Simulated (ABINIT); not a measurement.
Planning a run of ABINIT 10.8.3 on KI (Cmcm). The input:

```
acell 3*1.0 Angstrom
rprim 
  2.512660000000 -4.255227000000 0.000000000000
  2.512660000000 4.255227000000 0.000000000000
  0.000000000000 0.000000000000 8.676589000000
ntypat 2
znucl 19 53
natom 4
typat 1 1 2 2
xred 
  0.500000000000 0.500000000000 0.500000000000
  0.500000000000 0.500000000000 0.000000000000
  0.840230000000 0.159770000000 0.250000000000
  0.159770000000 0.840230000000 0.750000000000
pp_dirpath "pseudos"
pseudos "K.upf, I.upf"
ecut 32
ngkpt 3 3 1
nshiftk 1
shiftk 0 0 0
kptopt 1
chksymbreak 0
istwfk *1
occopt 1
irdwfk 1
optdriver 4
nband 138
gwcalctyp 10
ecutsigx 32
symsigma 1
nkptgw 4
kptgw 
  0.0000000000 0.0000000000 0.0000000000
  0.3333333333 0.0000000000 0.0000000000
  0.3333333333 0.3333333333 0.0000000000
  -0.3333333333 0.3333333333 0.0000000000
bdgw 
  11 20
  11 20
  11 20
  11 20
ecuteps 3.9
irdscr 1
ppmodel 1
irdqps 1
indata_prefix "in"
outdata_prefix "out"
tmpdata_prefix "tmp"
```

```sh
OMP_NUM_THREADS=1 mpirun -n 8 abinit run.abi > log
```

Estimate wall time and host memory on 8 MPI ranks of Arm Neoverse N1, shared host.

It took 92 s; on shared hardware allow 46 s to 3.1 min. Peak host memory was 2.5 GiB.

[Paths, hosts, dates, memory and timing lines, banners, echoed tables and standing remarks are left out of the program output.]

[Logs are printed without paths, hosts, clocks, repeated set-up lines and the standing remarks that a program may print on its own settings, such as how far it seeks lower states.]

[Runs of the session that timed out or met a known fault of the program may be left out.]

[Hosts, paths, dates, database ids (printed as entryN), source tags and the programs' standing remarks are cut or masked in the printed files.]

[G0W0 gaps are taken among the corrected bands and points alone; a level outside them can change the order at an edge.]

[Where the unnamed code stands beside ABINIT at settings called matched, ABINIT's density can come from a denser mesh and the files from another edition; pairs whose starting gaps differed by over 0.03 eV were left out, so agreement reads better than it is.]
